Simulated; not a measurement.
# S_N (+1) in a 128-atom cell of BN (P6_3mc)

One charge state (+1) of a substitutional impurity in BN (P6_3mc), run in a cell of 128 host atoms with 1 N taken out and 1 S put in.

Main program and level: unnamed code; plane-wave PAW DFT, r2SCAN and PBEsol; relaxation and single points of a defect supercell at fixed charge in a uniform background.

## 1. Set-up

The cell holds 128 atoms: 64 B, 63 N and 1 S. Cell: a = 12.182 Å, b = 12.182 Å, c = 9.832 Å, α = 126.2°, β = 126.2°, γ = 92.6°. It derives from BN (space group P6_3mc). Nearest the centre at fractional (0.552, 0.385, 0.500): S94 at 0.00 Å, B82 at 1.56 Å, B4 at 1.56 Å, B113 at 1.56 Å, B24 at 1.58 Å, N96 at 2.54 Å, N111 at 2.54 Å, N15 at 2.54 Å. The cell carries charge +1.

Known beforehand: the electronic dielectric constant, (4.59, 4.59, 4.76), and the static one, (6.67, 6.67, 7.23), computed on the host (DFPT, PBEsol, on the r2SCAN cell), and a cell off the functional's own equilibrium shifts the ionic part.

The cell's shortest repeat is 9.8 Å.

## 2. Geometry, r2SCAN

Random displacements of about 0.05 Å break the site symmetry at the start, so that the relaxation can reach a distorted minimum if there is one. Forces are taken at one point at (¼, ¼, ¼). The cell holds 1 electron fewer than the neutral one, with a uniform background that keeps it neutral on the whole.

qp1.relax/input.yaml

```yaml
crystal:
  lattice:
    - [-3.81497882, 2.20257905, 4.20687859]
    - [3.81497882, -2.20257905, 4.20687859]
    - [1.27165961, 2.20257905, -4.20687859]
  atoms:
    - { symbol: B, position: [0.33368227, 0.16701561, 0.5] }
    - { symbol: B, position: [0.33368227, 0.66701561, 0.0] }
    - { symbol: B, position: [0.83368227, 0.16701561, 0.0] }
    - { symbol: B, position: [0.83368227, 0.66701561, 0.5] }
    - { symbol: B, position: [0.41701561, 0.08368227, 0.0] }
    - { symbol: B, position: [0.41701561, 0.58368227, 0.5] }
    - { symbol: B, position: [0.91701561, 0.08368227, 0.5] }
    - { symbol: B, position: [0.91701561, 0.58368227, 0.0] }
    - { symbol: "N", position: [0.02098439, 0.35431773, 0.0] }
    - { symbol: "N", position: [0.02098439, 0.85431773, 0.5] }
    - { symbol: "N", position: [0.52098439, 0.35431773, 0.5] }
    - { symbol: "N", position: [0.52098439, 0.85431773, 0.0] }
    - { symbol: "N", position: [0.10431773, 0.27098439, 0.5] }
    - { symbol: "N", position: [0.10431773, 0.77098439, 0.0] }
    - { symbol: "N", position: [0.60431773, 0.27098439, 0.0] }
    - { symbol: "N", position: [0.60431773, 0.77098439, 0.5] }
  supercell: [2, 2, 2]
  defects: [{ substitution: { at: 93, symbol: S } }]
total_charge: 1
basis:
  ecutwfc: 500
  xc_grid: 2
hamiltonian:
  xc: r2scan
  pseudopotentials: { kind: paw, paw: { folder: soft_1 } }
kpoints:
  mp_grid: { grid: [1, 1, 1], shift: [0.25, 0.25, 0.25] }
scf:
  occupations: { method: fixed }
  max_iter: 100
output:
  forces: true
  charged_corrections: { epsilon: [4.59, 4.59, 4.76], static_epsilon: [6.67, 6.67, 7.23] }
relax:
  f_tol: 0.02
  max_steps: 80
  random_displacement: { amplitude: 0.05, seed: 5812 }
checkpoint:
  write: "../qp1.relax.run"
  compress: false
  write_wavefunctions: true
  write_every: 100000
```

The run is started by

```bash
$ dft run input.yaml --threads 8 --pin off --max-ram 22609MiB --backend cpu --events-out ev --progress --plain --runs-dir out
```

Numbers of over 12 decimals in the logs are rounded to 6 here.

Log:

```text
[... repeated set-up lines and file paths are left out, and long positions are rounded to six places ...]
Engine: dft, aarch64-unknown-linux-gnu
Pseudopotentials: kind: paw
Pseudopotential: B, paw, valence charge 3, recommended cutoff 500 eV (meta_gga), soft_1/B.paw
Pseudopotential: N, paw, valence charge 5, recommended cutoff 500 eV (meta_gga), soft_1/N.paw
Pseudopotential: S, paw, valence charge 6, recommended cutoff 500 eV (meta_gga), soft_1/S.paw
Functional definition: r2SCAN
  parameter k0 = 0.174
  parameter k1 = 0.065
  parameter a1 = 4.9479
  exchange = r2scan_x(k0 = k0, k1 = k1, a1 = a1)
  correlation = r2scan_c
Crystal: 128 atoms, lattice volume = 754.123 Å³
Basis set: ecut = 500 eV, 19137 PW (Γ), exchange–correlation on 180×180×144 points (8 copies of the dense FFT grid, shifted against one another)
Bands: 384, of which v1, the nominal top of the filled ones, is band 256 counted from 1 (255 counted from 0)
Symmetry: 1 space group operations
k-points: 1
Non-local potential: B, projectors of the file, l = 0: 2, l = 1: 2, l = 2: 1
Non-local potential: N, projectors of the file, l = 0: 2, l = 1: 2, l = 2: 1
Non-local potential: S, projectors of the file, l = 0: 2, l = 1: 2, l = 2: 1
PAW form: soft (Blöchl's): semilocal exchange-correlation on the pseudo side does not see the compensation charge
PAW frozen core: B, regenerated for the run's functional (the file was generated under x = pbe(κ = 0.804, μ = 0.219515), c = pbe(β = 0.066725))
PAW frozen core: N, regenerated for the run's functional (the file was generated under x = pbe(κ = 0.804, μ = 0.219515), c = pbe(β = 0.066725))
PAW frozen core: S, regenerated for the run's functional (the file was generated under x = pbe(κ = 0.804, μ = 0.219515), c = pbe(β = 0.066725))
PAW one-centre angular grid: B, 302 points (default); XC on 223 of its mesh's 2233 points in the sphere
PAW one-centre angular grid: N, 302 points (default); XC on 160 Gauss nodes
PAW one-centre angular grid: S, 302 points (default); XC on 160 Gauss nodes
Initial density: superposition of atomic densities (chi_scale 0.1, normalization cell, long waves kept (reshape's long-wave potential 0.17 eV rms))
Initial wavefunctions: pseudopotential atomic-orbital guess
Functional: x = r2scan, c = r2scan; τ floored in thin density (d = 2e-4 eV/Å³)
SCF iter   1: F=—  HF=-35349.341726 eV  |F-HF|=—  |Δ(HF+E_count)|=         —  Δρ=1.48e-1  dr2=1.33e2  dr2_τ=3.18e1  ethr=3.10e-3  ⟨swp⟩=5.0  Hψ=1306  notcnv=0  defer=124
preconditioner: auto → Resta (q_TF=auto, 2.558 Å⁻¹)  ε∞=3.6  [insulator: Δε(μ)=5.707 eV  Ē_g=19.127 eV  n_scr=188 (ndim 8)  ℏωp=30.6 eV  f_vac=0.000  ε∞_Penn≈3.6]
SCF iter   2: F=—  HF=-35328.118295 eV  |F-HF|=—  |Δ(HF+E_count)|=    2.12e1  Δρ=6.74e-2  dr2=2.25e1  dr2_τ=2.49e0  ethr=3.10e-3  ⟨swp⟩=3.0  Hψ=655  notcnv=0  defer=125
SCF iter   3: F=—  HF=-35331.432330 eV  |F-HF|=—  |Δ(HF+E_count)|=    3.31e0  Δρ=2.45e-2  dr2=3.26e0  dr2_τ=2.42e-1  ethr=3.10e-3  ⟨swp⟩=3.0  Hψ=521  notcnv=0  defer=124
SCF iter   4: F=—  HF=-35331.451266 eV  |F-HF|=—  |Δ(HF+E_count)|=   1.89e-2  Δρ=2.71e-3  dr2=2.26e-2  dr2_τ=6.51e-3  ethr=6.37e-4  ⟨swp⟩=3.0  Hψ=520  notcnv=0  defer=125
SCF iter   5: F=—  HF=-35331.463382 eV  |F-HF|=—  |Δ(HF+E_count)|=   1.21e-2  Δρ=9.29e-4  dr2=4.55e-3  dr2_τ=9.91e-4  ethr=4.41e-6  ⟨swp⟩=4.0  Hψ=701  notcnv=0  defer=126
SCF iter   6: F=—  HF=-35331.463219 eV  |F-HF|=—  |Δ(HF+E_count)|=   1.64e-4  Δρ=1.77e-4  dr2=1.56e-4  dr2_τ=2.78e-5  ethr=8.88e-7  ⟨swp⟩=2.0  Hψ=617  notcnv=0  defer=126
SCF iter   7: F=-35331.463279 eV  HF=-35331.463277 eV  |F-HF|=2.38e-6  |Δ(HF+E_count)|=   5.80e-5  Δρ=3.27e-5  dr2=4.34e-6  dr2_τ=5.56e-7  ethr=1.95e-9  ⟨swp⟩=3.0  Hψ=1345  notcnv=0
SCF 1 converged in 7 iterations: F = -35331.463279 eV  dr2 = 4.34e-6
  greatest PAW one-centre occupation: 0.914 electrons in one spin orbital (limit 2), on the S atom at site 93 (counted from 0), in its partial waves of l = 0
relax step   1: F+E_penalty+E_count = -35331.46327901 eV  Δ(F+E_penalty+E_count) = +0.000e0 eV  max|allowed force component| = 1.710e1 eV/Å  Δτ_max = 0.0000 Å  (7 SCF iters, dr2 threshold 1.00e-5 eV, accepted)
[... the SCF cycles and remarks between the steps are left out from here to the last step ...]
relax step   2: F+E_penalty+E_count = -35340.45566188 eV  Δ(F+E_penalty+E_count) = -8.992e0 eV  max|allowed force component| = 7.746e0 eV/Å  Δτ_max = 0.1223 Å  (6 SCF iters, dr2 threshold 1.00e-4 eV, accepted)
relax step   3: F+E_penalty+E_count = -35343.60476124 eV  Δ(F+E_penalty+E_count) = -3.149e0 eV  max|allowed force component| = 3.125e-1 eV/Å  Δτ_max = 0.1515 Å  (5 SCF iters, dr2 threshold 1.00e-4 eV, accepted)
relax step   4: F+E_penalty+E_count = -35343.63646803 eV  Δ(F+E_penalty+E_count) = -3.171e-2 eV  max|allowed force component| = 9.435e-2 eV/Å  Δτ_max = 0.0145 Å  (4 SCF iters, dr2 threshold 6.11e-6 eV, accepted)
relax step   5: F+E_penalty+E_count = -35343.63851720 eV  Δ(F+E_penalty+E_count) = -2.049e-3 eV  max|allowed force component| = 8.737e-3 eV/Å  Δτ_max = 0.0027 Å  (4 SCF iters, dr2 threshold 5.56e-7 eV, accepted)
iter 1 solved again at ethr=5.18e-11 eV; its pass at ethr=3.10e-3 eV (dr2=2.65e-7 eV) is discarded
SCF iter   1: F=—  HF=-35343.638517 eV  |F-HF|=—  |Δ(HF+E_count)|=         —  Δρ=7.39e-6  dr2=2.65e-7  dr2_τ=6.33e-8  ethr=5.18e-11  ⟨swp⟩=1.0  Hψ=862  notcnv=0  defer=123
SCF iter   2: F=-35343.638517 eV  HF=-35343.638517 eV  |F-HF|=1.80e-8  |Δ(HF+E_count)|=   1.02e-9  Δρ=3.60e-6  dr2=4.93e-8  dr2_τ=5.65e-9  ethr=1.95e-11  ⟨swp⟩=2.0  Hψ=1128  notcnv=0
SCF 6 converged in 2 iterations: F = -35343.638517 eV  dr2 = 4.93e-8
relax step   6: F+E_penalty+E_count = -35343.63851729 eV  Δ(F+E_penalty+E_count) = -8.475e-8 eV  max|allowed force component| = 8.747e-3 eV/Å  Δτ_max = 0.0000 Å  (2 SCF iters, accepted)
NSCF: frozen V_eff on 1 k-points
the band table was solved once a step of the walk had ended and its energy, with any forces and stress, was formed, with the checks that follow a solve (1991 applications of the Hamiltonian). They found nothing against the state; [...]
iter 1 solved again at ethr=9.62e-12 eV; its pass at ethr=3.10e-3 eV (dr2=4.92e-8 eV) is discarded
SCF iter   1: F=—  HF=-35343.638517 eV  |F-HF|=—  |Δ(HF+E_count)|=         —  Δρ=3.60e-6  dr2=4.92e-8  dr2_τ=5.67e-9  ethr=9.62e-12  ⟨swp⟩=1.0  Hψ=1067  notcnv=0
SCF iter   2: F=-35343.638517 eV  HF=-35343.638517 eV  |F-HF|=8.05e-9  |Δ(HF+E_count)|=   1.43e-8  Δρ=2.17e-6  dr2=1.79e-8  dr2_τ=9.43e-10  ethr=9.61e-12  ⟨swp⟩=3.0  Hψ=750  notcnv=0
SCF 7 converged in 2 iterations: F = -35343.638517 eV  dr2 = 1.79e-8
NSCF: frozen V_eff on 1 k-points
the band table was solved once a step of the walk had ended and its energy, with any forces and stress, was formed, with the checks that follow a solve (1179 applications of the Hamiltonian). They found nothing against the state; [...]
SCF converged after 2 iterations
Free energy (F): -35343.638517 eV
Harris-Foulkes:  -35343.638517 eV  (|F-HF|=8.05e-9)
Internal energy: -35343.638517 eV  (E = F + TS)
E sigma→0 (E₀):  -35343.638517 eV
Fermi energy:    10.912377 eV
--- Per-component energies (eV) ---
  E_band       = 1473.871047
  E_kinetic    = 11769.559939
  E_local      = -10093.796657  (includes V_loc(G=0)·N_el)
  E_nonlocal   = 2667.709557
  E_hartree    = 3170.150503
  E_xc         = -5911.662461
  E_vxc        = -8109.841657  (∫ρ·V_xc dr)
  E_paw        = -13917.496139  (= ΣΔE_a)
  E_vpaw       = -1541.230021  (= ΣTr[D̂ρ^β])
  E_aug_tail   = 0.001382  (compensation charges beyond the density's cutoff)
  E_vtau       = 441.167414  (kinetic-family band-sum trace: ∫τ·v_τ [+ j·A + Jᵃ·Aᵃ] dr)
  E_ewald      = -23024.951989
  E_core_change = -3.152652  (= ΣΔE_core)
  E_smearing   = -0.000000  (= −TS)
  E_closure    = -0.000000  (closes the sum)
  E_deformation_potential = 20.993417  (in the stress; not in F)
  Σ components = -35343.638517   (vs F -35343.638517, Δ=0.00e0)
--- Forces (eV/Å), atoms counted from 1 ---
  atom   1  B      0.00051008     0.00183894     0.00180616
  atom   2  B     -0.00339631    -0.00002254     0.00112180
  [... 1 atom left out ...]
  atom   4  B      0.00360802    -0.00435474     0.00094055
  [... 10 atoms left out ...]
  atom  15  N      0.00082012     0.00005650     0.00133239
  atom  16  N     -0.00265589    -0.00157280     0.00215708
  [... 7 atoms left out ...]
  atom  24  B      0.00034564     0.00337712     0.00871775
  [... 52 atoms left out ...]
  atom  77  N     -0.00193203     0.00268178     0.00229851
  [... 4 atoms left out ...]
  atom  82  B     -0.00146972     0.00070045     0.00196929
  [... 11 atoms left out ...]
  atom  94  S     -0.00103911     0.00218076    -0.00462863
  [... 1 atom left out ...]
  atom  96  N     -0.00055141    -0.00112186     0.00345744
  [... 14 atoms left out ...]
  atom 111  N      0.00340771    -0.00031167     0.00222992
  [... 1 atom left out ...]
  atom 113  B     -0.00050904     0.00192003    -0.00500156
  [... 15 atoms left out ...]
  max |Σ_I F_I| component: 4.07e-3 eV/Å
--- Charged-cell corrections in eV (Makov–Payne, q = +1.000 e, ε = [6.670, 6.670, 7.230]) ---
  F (periodic)     = -35343.638517  (uncorrected; the corrections below are reported, never added to it)
  E_corr1          = +0.332782  (monopole, q²α_M/2ε̄L, of the cell on which ε is isotropic)
  F Makov-Payne    = -35343.305735  (F + E_corr1; no measured alignment; for a localised charge, not one spread in a band: unchecked)
  no potential alignment in this run, which stands beside a crystal: run the host's input off dft write-host-input, and read the two finished runs by dft place-levels (neither reads a slab, a wire or a sheet, whose cell leaves a vacuum)
--- Band table (eV) ---
  k-point 0: bands = ["-9.8051", "-9.7160", "-9.0961", "-9.0811", [... 376 left out ...] "24.0222", "24.0530", "24.0910", "24.1111"]
--- Relaxed structure (6 steps of the walk, 6 accepted, 0 SCFs on fresh bases) ---
  F+E_penalty+E_count = -35343.63851729 eV   max|allowed force component| = 8.747e-3 eV/Å
  atoms:
    - { symbol: B, position: [0.162756, 0.080646, 0.247255] }
    - { symbol: B, position: [0.163705, 0.333209, -0.003554] }
    [... 1 atom left out ...]
    - { symbol: B, position: [0.397834, 0.326329, 0.215279] }
    [... 10 atoms left out ...]
    - { symbol: N, position: [0.297405, 0.131958, -0.008345] }
    - { symbol: N, position: [0.297566, 0.385049, 0.244810] }
    [... 7 atoms left out ...]
    - { symbol: B, position: [0.444768, 0.278222, 0.499740] }
    [... 52 atoms left out ...]
    - { symbol: N, position: [0.552868, 0.131857, 0.246883] }
    [... 4 atoms left out ...]
    - { symbol: B, position: [0.682846, 0.326060, 0.499766] }
    [... 11 atoms left out ...]
    - { symbol: S, position: [0.551506, 0.384764, 0.499762] }
    [... 1 atom left out ...]
    - { symbol: N, position: [0.805749, 0.384724, 0.752637] }
    [... 14 atoms left out ...]
    - { symbol: N, position: [0.805497, 0.640046, 0.007838] }
    [... 1 atom left out ...]
    - { symbol: B, position: [0.682312, 0.610833, 0.784237] }
    [... 15 atoms left out ...]
```

It took 1.7 min on 8 threads of Arm Neoverse V2, shared host; peak memory 2.8 GiB; 13 min of CPU time.

Step by step:

```csv
step,energy less that of the first step (eV),largest force component (eV/Å)
1,0.0000,17.0952
2,-8.9924,7.7461
3,-12.1415,0.3125
4,-12.1732,0.0943
5,-12.1752,0.0087
6,-12.1752,0.0087
```

The atoms that moved most (Å, from the sites as typed, ahead of the random displacement, the mean shift of all atoms taken out):

```csv
atom,dx,dy,dz,length
B24,0.000,0.000,-0.226,0.226
B82,-0.180,0.104,0.076,0.222
B113,0.177,0.100,0.074,0.217
B4,0.001,-0.203,0.074,0.216
N89,-0.020,0.012,-0.046,0.052
N90,0.017,0.010,-0.045,0.049
N11,0.000,-0.020,-0.045,0.049
N92,-0.030,0.018,0.033,0.048
```

The largest force component ends at 0.0087 eV/Å, within the tolerance of 0.02 eV/Å. The energy fell by 12.18 eV, counted from the randomly displaced start.

Neighbours of S94 at the end:

```csv
atom,distance (Å)
B4,1.780
B113,1.780
B82,1.782
B24,1.794
N77,2.583
N96,2.583
N111,2.584
N15,2.585
N16,2.588
N125,2.588
N11,2.608
N90,2.608
N89,2.609
N123,2.614
N74,2.614
N92,2.617
```

[end of part 1 of 2]

[Logs are printed without paths, hosts, clocks, repeated set-up lines and the standing remarks that a program may print on its own settings, such as how far it seeks lower states.]

[Hosts, paths, dates, database ids (printed as entryN), source tags and the programs' standing remarks are cut or masked in the printed files.]

[A defect's name tells the site on which it was built; relaxed atoms can leave that site.]

[For some hosts the program warned that the k-mesh of the response run may be too coarse for force constants and the static dielectric constant; such warnings are not shown here.]
